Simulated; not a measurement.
**Bilayer ZrHCl: surface electronic structure**

How far below the vacuum do the levels of bilayer ZrHCl lie, and where along the normal do they sit?

Main program and level: unnamed code; DFT, r2SCAN, plane-wave PAW, default files, scalar-relativistic, in the first sound run; inputs show where later runs differ.

## Step 1: Set-up

Symmetry: P-3m1, No. 164, trigonal system. The conventional cell has a = 3.359 Å, b = 3.359 Å, c = 9.997 Å, α = 90.00°, β = 90.00°, γ = 120.00°. Zr has 4 H at 2.05 to 2.15 Å and 3 Cl at 2.62 Å nearest. Nearest to Cl lie 3 Zr at 2.62 Å and 1 H at 2.70 Å. Nearest to H lie 4 Zr at 2.05 to 2.15 Å. Farther neighbours and most contacts between anions are not listed.

## Step 2: The crystal that the slab is cut from

The crystal itself, as given and without relaxation, is the reference for what the surface changes.

The input, input.yaml:

```yaml
crystal:
  lattice:
    - [3.3591887412, 0.0, 0.0]
    - [-1.6795943706, 2.909142786, 0.0]
    - [0.0, 0.0, 9.997075]
  atoms:
    - { symbol: Zr, position: [0.6666666667, 0.3333333333, 0.35087] }
    - { symbol: Zr, position: [0.3333333333, 0.6666666667, 0.64913] }
    - { symbol: Cl, position: [0.6666666667, 0.3333333333, 0.825796] }
    - { symbol: Cl, position: [0.3333333333, 0.6666666667, 0.174204] }
    - { symbol: H, position: [0.6666666667, 0.3333333333, 0.556092] }
    - { symbol: H, position: [0.3333333333, 0.6666666667, 0.443908] }
kpoints:
  mp_grid: { grid: [12, 12, 4] }
scf:
  occupations: { method: fermi_dirac, width: 0.05 }
  n_extra_bands: 12
hamiltonian:
  xc: r2scan
  pseudopotentials: { kind: paw }
output:
  forces: true
  stress: true
  efg: { contact_densities: true }
  dos:
    projected: true
    de: 0.05
    e_range: [-30, 12]
    nscf_kmesh: { grid: [18, 18, 6] }
```

Run with:

```
$ dft run input.yaml --threads 4 --pin off --max-ram 12288MiB --backend cpu --events-out ev --progress --plain --runs-dir out
```

Numbers of over 12 decimals in the logs are rounded to 6 here.

Log:

```text
scf.n_extra_bands = 12 over 20 filled bands (N_el = 40.0): the run solves 32 bands
Zr: output.efg is read without spin–orbit coupling, which moves field gradients at and beside such atoms by some per cent and up to a factor of two; PAW files take it under magnetization.noncollinear and magnetization.spin_orbit
Engine: dft, x86_64-unknown-linux-gnu
Pseudopotentials: kind: paw
Pseudopotential: Zr, paw, valence charge 12, recommended cutoff 500 eV (meta_gga), Zr.paw
Pseudopotential: Cl, paw, valence charge 7, recommended cutoff 500 eV (meta_gga), Cl.paw
Pseudopotential: H, paw, valence charge 1, recommended cutoff 500 eV (meta_gga), H.paw
Functional definition: r2SCAN
  parameter k0 = 0.174
  parameter k1 = 0.065
  parameter a1 = 4.9479
  exchange = r2scan_x(k0 = k0, k1 = k1, a1 = a1)
  correlation = r2scan_c
Crystal: 6 atoms, lattice volume = 97.695 Å³
Basis set: ecut = 500 eV, 2473 PW (Γ), exchange–correlation on 100×100×300 points (64 copies of the dense FFT grid, shifted against one another)
Bands: 32, of which v1, the nominal top of the filled ones, is band 20 counted from 1 (19 counted from 0)
Symmetry: 12 space group operations
Space group: P-3m1 (ITA 164), of the structure as read, at distance tolerance 4.6e-5 Å
k-points: 69 of 576
Non-local potential: Zr, projectors of the file, l = 0: 3, l = 1: 2, l = 2: 2, l = 3: 2
Non-local potential: Cl, projectors of the file, l = 0: 2, l = 1: 2, l = 2: 2
Non-local potential: H, projectors of the file, l = 0: 2, l = 1: 1
PAW form: soft (Blöchl's): semilocal exchange-correlation on the pseudo side does not see the compensation charge
PAW frozen core: Zr, regenerated for the run's functional (the file was generated under x = pbe(κ = 0.804, μ = 0.219515), c = pbe(β = 0.066725))
PAW frozen core: Cl, regenerated for the run's functional (the file was generated under x = pbe(κ = 0.804, μ = 0.219515), c = pbe(β = 0.066725))
PAW one-centre angular grid: Zr, 590 points (default); XC on 160 Gauss nodes
PAW one-centre angular grid: Cl, 302 points (default); XC on 160 Gauss nodes
PAW one-centre angular grid: H, 302 points (default); XC on 160 Gauss nodes
Initial density: superposition of atomic densities (neutral atoms: chi_scale 0, normalization atom), corrected by the library's trained network
Initial wavefunctions: pseudopotential atomic-orbital guess
Functional: x = r2scan, c = r2scan; τ floored in thin density (d = 2e-4 eV/Å³)
SCF iter   1: F=—  HF=-10596.200222 eV  |F-HF|=—  |Δ(HF+E_count)|=         —  Δρ=7.83e-3  dr2=7.34e-2  dr2_τ=3.99e-2  ethr=1.77e-3  ⟨swp⟩=6.0  Hψ=10264  notcnv=0  defer=106
preconditioner: auto → LDOS  [metal: Δε(μ)=0.033 eV  Ē_g=11.418 eV  σ=0.050 eV  W_gap=0.16  n_scr=24 (ndim 8)  ℏωp=18.4 eV  f_vac=0.083  D(μ)=1.56/eV (n_scr^D=4)  β→1.0]
SCF iter   2: F=—  HF=-10596.326722 eV  |F-HF|=—  |Δ(HF+E_count)|=   1.27e-1  Δρ=3.49e-3  dr2=1.32e-2  dr2_τ=1.54e-3  ethr=1.84e-4  ⟨swp⟩=3.0  Hψ=4872  notcnv=0  defer=283
SCF iter   3: F=—  HF=-10596.326592 eV  |F-HF|=—  |Δ(HF+E_count)|=   1.30e-4  Δρ=1.31e-3  dr2=2.39e-3  dr2_τ=1.67e-4  ethr=3.29e-5  ⟨swp⟩=2.0  Hψ=3712  notcnv=0  defer=283
SCF iter   4: F=—  HF=-10596.326426 eV  |F-HF|=—  |Δ(HF+E_count)|=   1.67e-4  Δρ=3.72e-4  dr2=1.49e-4  dr2_τ=1.67e-5  ethr=5.97e-6  ⟨swp⟩=2.0  Hψ=3117  notcnv=0  defer=283
SCF iter   5: F=—  HF=-10596.326433 eV  |F-HF|=—  |Δ(HF+E_count)|=   7.54e-6  Δρ=7.18e-5  dr2=7.52e-6  dr2_τ=7.56e-7  ethr=3.71e-7  ⟨swp⟩=2.1  Hψ=3118  notcnv=0  defer=283
SCF iter   6: F=—  HF=-10596.326437 eV  |F-HF|=—  |Δ(HF+E_count)|=   4.33e-6  Δρ=2.64e-5  dr2=1.21e-6  dr2_τ=4.29e-8  ethr=1.88e-8  ⟨swp⟩=2.1  Hψ=3033  notcnv=0  defer=283
SCF iter   7: F=—  HF=-10596.326437 eV  |F-HF|=—  |Δ(HF+E_count)|=   7.54e-8  Δρ=8.18e-6  dr2=1.15e-7  dr2_τ=6.86e-9  ethr=3.03e-9  ⟨swp⟩=2.0  Hψ=2626  notcnv=0  defer=283
SCF iter   8: F=-10596.326437 eV  HF=-10596.326437 eV  |F-HF|=3.59e-9  |Δ(HF+E_count)|=   1.26e-8  Δρ=2.07e-6  dr2=5.44e-9  dr2_τ=1.54e-10  ethr=2.50e-10  ⟨swp⟩=10.5  Hψ=9086  notcnv=0
SCF 1 converged in 8 iterations: F = -10596.326437 eV  dr2 = 5.44e-9
  greatest PAW one-centre occupation: 0.989 electrons in one spin orbital (limit 2), on the Zr atom at site 1 (counted from 0), in its partial waves of l = 1
NSCF: frozen V_eff on 202 k-points
SCF converged after 8 iterations
Free energy (F): -10596.326437 eV
Harris-Foulkes:  -10596.326437 eV  (|F-HF|=3.59e-9)
Internal energy: -10596.314884 eV  (E = F + TS)
E sigma→0 (E₀):  -10596.320661 eV
Entropy (-TS):   -0.011553 eV (-1.925 meV/atom)
Fermi energy:    9.882592 eV
--- Per-component energies (eV) ---
  E_band       = -333.746389
  E_kinetic    = 1016.277419
  E_local      = -2661.189889  (includes V_loc(G=0)·N_el)
  E_nonlocal   = 217.107272
  E_hartree    = 962.970301
  E_xc         = -539.655620
  E_vxc        = -718.578858  (∫ρ·V_xc dr)
  E_paw        = -7275.438182  (= ΣΔE_a)
  E_vpaw       = -152.908831  (= ΣTr[D̂ρ^β])
  E_aug_tail   = -0.000804  (compensation charges beyond the density's cutoff)
  E_vtau       = 39.607495  (kinetic-family band-sum trace: ∫τ·v_τ [+ j·A + Jᵃ·Aᵃ] dr)
  E_ewald      = -2315.783083
  E_core_change = -0.602297  (= ΣΔE_core)
  E_smearing   = -0.011553  (= −TS)
  E_closure    = 0.000000  (closes the sum)
  Σ components = -10596.326437   (vs F -10596.326437, Δ=0.00e0)
--- Forces (eV/Å), atoms counted from 1 ---
  atom   1  Zr     0.00000000     0.00000000     0.02674800
  atom   2  Zr     0.00000000    -0.00000000    -0.02674800
  atom   3  Cl     0.00000000    -0.00000000    -0.05422995
  atom   4  Cl    -0.00000000     0.00000000     0.05422995
  atom   5  H      0.00000000    -0.00000000     0.03368994
  atom   6  H     -0.00000000     0.00000000    -0.03368994
  max |Σ_I F_I| component: 4.63e-18 eV/Å
--- Stress (GPa, compression-positive) ---
       -1.267940       0.000000       0.000000
        0.000000      -1.267940      -0.000000
        0.000000      -0.000000      -0.892049
  P = ⅓ Tr σ = -1.1426 GPa (-11.426 kbar)
--- PAW observables at the nuclei: V_zz in 10²¹ V/m², potentials from the cell's mean, atoms counted from 1 ---
  atom   1  Zr V_zz =    +3.120358   η = 0.0000   by run symmetry: allowed
            electrostatic potential = -5921.628655 V   contact ρ = 490149.193374 e/Å³
  atom   2  Zr V_zz =    +3.120358   η = 0.0000   by run symmetry: allowed
            electrostatic potential = -5921.628655 V   contact ρ = 490149.193374 e/Å³
  atom   3  Cl V_zz =    +0.743415   η = 0.0000   by run symmetry: allowed
            electrostatic potential = -1777.025664 V   contact ρ = 24061.415788 e/Å³
  atom   4  Cl V_zz =    +0.743415   η = 0.0000   by run symmetry: allowed
            electrostatic potential = -1777.025664 V   contact ρ = 24061.415788 e/Å³
  atom   5  H  V_zz =    +0.308998   η = 0.0000   by run symmetry: allowed
            electrostatic potential = -44.237128 V   contact ρ = 2.908758 e/Å³
  atom   6  H  V_zz =    +0.308998   η = 0.0000   by run symmetry: allowed
            electrostatic potential = -44.237128 V   contact ρ = 2.908758 e/Å³
--- Band table (eV; the first three rows and the last of 69) ---
  k-point 0: bands = [... 16 lower, 5.1908, 5.6196, 8.6260, 10.1766, 10.1766, 10.4148, 10.4148, 12.1584, ... 8 higher]
  k-point 1: bands = [... 16 lower, 5.2031, 5.4276, 8.7219, 10.1797, 10.1797, 10.4084, 10.4084, 12.1598, ... 8 higher]
  k-point 2: bands = [... 16 lower, 5.2093, 5.2093, 8.8152, 10.1830, 10.1830, 10.4019, 10.4019, 12.1613, ... 8 higher]
  k-point 68: bands = [... 16 lower, 4.1658, 4.1658, 7.9260, 9.9447, 10.6245, 12.0245, 12.0502, 12.0502, ... 8 higher]
```

Elapsed: 18 s, on 4 threads of Intel Xeon Platinum 8488C (Sapphire Rapids), shared host; peak memory 0.82 GiB; 61 s of CPU time.

The column dr2 measures how far the density is from self-consistency, as an energy; F and HF (Harris–Foulkes) agree once it is small.

This step gave:

| Item | Value |
| --- | --- |
| free energy | -10596.3264 eV |
| energy at zero smearing | -10596.3207 eV |
| smearing term TS | 0.01155 eV |
| Fermi energy | 9.883 eV |
| symmetry operations | 12 |
| pressure | -1.143 GPa |
| zero of energy | Fermi level |
| share of occupied states in no projected shell | 0.0063 of the occupied states in the window |
| DOS at the Fermi level | 1.093 states/eV/cell |

The DOS has structure finer than the step of the table below, so its rows give means over 2 eV, whole bins alone (the curve runs from -30.0 to 6.72 eV). Peaks (eV: height): total -29.1: 26.0, -28.7: 22.2, -18.0: 13.4, 2.6: 10.0; Cl 3p -6.9: 4.34, -6.5: 4.30, -5.3: 5.69, 2.6: 0.839; Zr 4d -1.9: 4.14, 2.6: 8.22, 2.9: 5.05, 3.4: 4.50; H 1s -8.0: 1.01, -6.9: 1.15, -6.6: 1.31, -5.6: 1.37; Zr 5s -8.0: 0.517, -1.9: 0.407, 4.5: 0.773, 5.9: 2.49.

* holds the states left over by the projection beside any projected weight of its own. The DOS by E, zero at the Fermi level; means over each step; 7 of 8 lines; values in states/eV/cell:

```
E (eV)   total    Cl 3p   Zr 4d     H 1s    Zr 5s   Zr 5p*    Cl 3s
   -28    4.21   0.0160  0.0145  0.00915   0.0107        0  0.00617
   -26       0        0       0        0        0        0        0
   -24       0        0       0        0        0        0        0
   -22       0        0       0        0        0        0        0
   -20       0        0       0        0        0        0        0
   -18    2.00  0.00782  0.0981  0.00142   0.0893   0.0235     1.78
   -16       0        0       0        0        0        0        0
   -14       0        0       0        0        0        0        0
   -12       0        0       0        0        0        0        0
   -10  0.0221  0.00311  2.7e-4  0.00990  0.00737   4.9e-4   9.2e-4
    -8    1.90    0.951   0.307    0.377    0.211   0.0339   0.0175
    -6    5.32     3.69   0.820    0.622   0.0661   0.0826   0.0385
    -4   0.761    0.527   0.127   0.0969  0.00223  0.00714   8.8e-4
    -2    1.23   0.0745   0.991   0.0131   0.0855   0.0570  0.00351
     0    1.91    0.119    1.68   0.0164   0.0344   0.0614  0.00102
     2    4.14    0.335    3.44   0.0590   0.0542    0.197   0.0524
     4    2.71    0.148    1.80    0.261    0.247    0.208   0.0538
```

Simulated valence spectra by photon energy, shown to 13 eV, since a deeper line would dwarf them at some energies; the 100 % can be that line's tail at the edge; this run's widths, added to any smearing of the DOS itself: Gaussian 0.3 eV, Lorentzian 0.05 eV plus 0.03 an eV of depth. The intensity by binding energy, zero at the Fermi level; values in % of the maximum within 13 eV:

```
binding energy (eV)  21.2 eV  40.8 eV  1486.7 eV  5414.7 eV  5950 eV
               -1.0    0.395    0.714      0.782       1.54     1.62
               -0.5    0.674     1.26       1.16       1.92     2.01
                0.0     7.99     16.6       10.9       10.5     10.4
                0.5     21.5     44.9       28.9       28.1     28.0
                1.0     47.5     98.3       63.6       63.0     63.0
                1.5     21.9     45.1       30.6       36.3     37.3
                2.0     34.6     69.6       47.9       54.9     56.1
                2.5     2.21     3.63       3.17       4.43     4.58
                3.0     1.57     1.86       2.18       3.32     3.45
                3.5     2.04     1.89       2.58       3.74     3.87
                4.0     3.99     3.17       4.47       5.58     5.71
                4.5     20.7     15.7       20.5       20.4     20.4
                5.0     72.5     43.7       72.6       68.9     68.3
                5.5     98.8     65.5       99.0       99.6     99.6
                6.0     66.9     41.4       70.9       77.5     78.4
                6.5     68.1     47.2       71.0       82.7     84.5
                7.0     68.6     47.4       70.8       79.2     80.6
                7.5     37.4     29.0       40.0       54.0     56.3
                8.0     23.1     26.4       24.6       46.7     50.4
                8.5     8.82     11.0       10.2       28.1     31.0
                9.0     4.35     5.42       5.75       17.7     19.6
                9.5     1.55     1.88       2.57       6.66     7.22
               10.0    0.915     1.22       1.95       5.04     5.42
               10.5    0.647    0.985       1.75       4.76     5.12
               11.0    0.491    0.875       1.69       4.82     5.19
               11.5        -    0.822       1.70       5.06     5.46
               12.0        -    0.804       1.76       5.46     5.89
               12.5        -    0.810       1.88       6.00     6.49
```

Maxima picked by a test of local sharpness, so broad peaks and shoulders can be missing; peaks within 0.45 eV of a curve's cut are left out. Valence peaks, by row:

| photon energy (eV) | binding energy (eV) | height (% of the maximum within 13 eV) | main shell | its share (%) |
| --- | --- | --- | --- | --- |
| 21.2 | 6.9 | 70.48 | Cl 3p | 69.51 |
| 21.2 | 6.6 | 70.21 | Cl 3p | 68.87 |
| 21.2 | 5.45 | 100 | Cl 3p | 72.3 |
| 21.2 | 1.85 | 44.45 | Zr 4d | 91.06 |
| 21.2 | 1 | 48.35 | Zr 4d | 93.3 |
| 40.8 | 28.85 | 470.5 | Zr 4p | 99.49 |
| 40.8 | 18.05 | 43.46 | Cl 3s | 81.32 |
| 40.8 | 7.85 | 28.99 | Zr 4d | 55.68 |
| 40.8 | 6.7 | 50.98 | Zr 4d | 59.81 |
| 40.8 | 5.5 | 65.94 | Zr 4d | 60.12 |
| 40.8 | 1.85 | 90.2 | Zr 4d | 97.72 |
| 40.8 | 1 | 100 | Zr 4d | 98.22 |
| 1487 | 28.85 | 860.8 | Zr 4p | 99.66 |
| 1487 | 18.05 | 215.1 | Cl 3s | 96.36 |
| 1487 | 6.9 | 72.01 | Cl 3p | 67.89 |
| 1487 | 6.6 | 72.43 | Cl 3p | 66.62 |
| 1487 | 5.45 | 100 | Cl 3p | 72.15 |
| 1487 | 1.85 | 61.82 | Zr 4d | 86.46 |
| 1487 | 1 | 64.68 | Zr 4d | 92.09 |
| 5415 | 28.85 | 2791 | Zr 4p | 99.7 |
| 5415 | 18.05 | 806.9 | Cl 3s | 97.53 |
| 5415 | 7.85 | 49.29 | Zr 5s | 44.23 |
| 5415 | 6.55 | 83.89 | Cl 3p | 51.53 |
| 5415 | 5.5 | 100 | Cl 3p | 63.34 |
| 5415 | 1.85 | 71.98 | Zr 4d | 59.76 |
| 5415 | 1 | 63.94 | Zr 4d | 74.96 |
| 5950 | 28.85 | 2977 | Zr 4p | 99.7 |
| 5950 | 18.05 | 885.7 | Cl 3s | 97.55 |
| 5950 | 7.9 | 52.79 | Zr 5s | 48.92 |
| 5950 | 6.55 | 85.6 | Cl 3p | 49.64 |
| 5950 | 5.5 | 100 | Cl 3p | 62.26 |
| 5950 | 1.85 | 73.73 | Zr 4d | 56.23 |
| 5950 | 1 | 63.99 | Zr 4d | 72.2 |

Recipe: projected DOS times atomic cross section and asymmetry factor (linear light, 10° from the polarisation), occupied states only, Fermi edge at 300 K, a Lorentzian width of 0.05 eV growing by 0.03 eV per eV of binding energy, and a resolution of 0.3 eV. Curves are cut 10 eV under the photon energy, above any shell that the free atom's threshold puts out of reach, or at the lower edge of the window: 11.2 eV at 21.2 eV, 30 eV at 40.8 eV, 30 eV at 1486.7 eV, 30 eV at 5414.7 eV and 30 eV at 5950 eV. Matrix elements of the solid and inelastic losses aren't modelled, nor non-dipole terms, which matter above 3 keV.

Share of each shell in the spectrum's area (%), by photon energy:

```csv
shell,21.2 eV,40.8 eV,1486.7 eV,5414.7 eV,5950 eV
Zr 5s,0.1,0.2,0.7,1.6,1.7
Zr 4p,0.0,65.7,67.7,74.7,74.6
Zr 4d,35.0,23.2,7.9,2.2,2.0
Cl 3s,0.0,4.4,14.4,18.6,19.1
Cl 3p,55.9,2.2,9.2,2.8,2.6
H 1s,8.9,4.3,0.0,0.0,0.0
```

The DOS rests on a finite mesh, so a small value at the Fermi level is uncertain. At the Fermi level the DOS is 1.09 states/eV a cell, and on the broadened curves Zr 4d holds 89 % of the total there.

[end of part 1 of 4]

[Logs are printed without paths, hosts, clocks, repeated set-up lines and the standing remarks that a program may print on its own settings, such as how far it seeks lower states.]

[Hosts, paths, dates, database ids (printed as entryN), source tags and the programs' standing remarks are cut or masked in the printed files.]

[Maps of the electrostatic potential energy from the program leave out the sawtooth potential of an applied field or a dipole correction, so their vacuum need not be flat; work functions include it.]
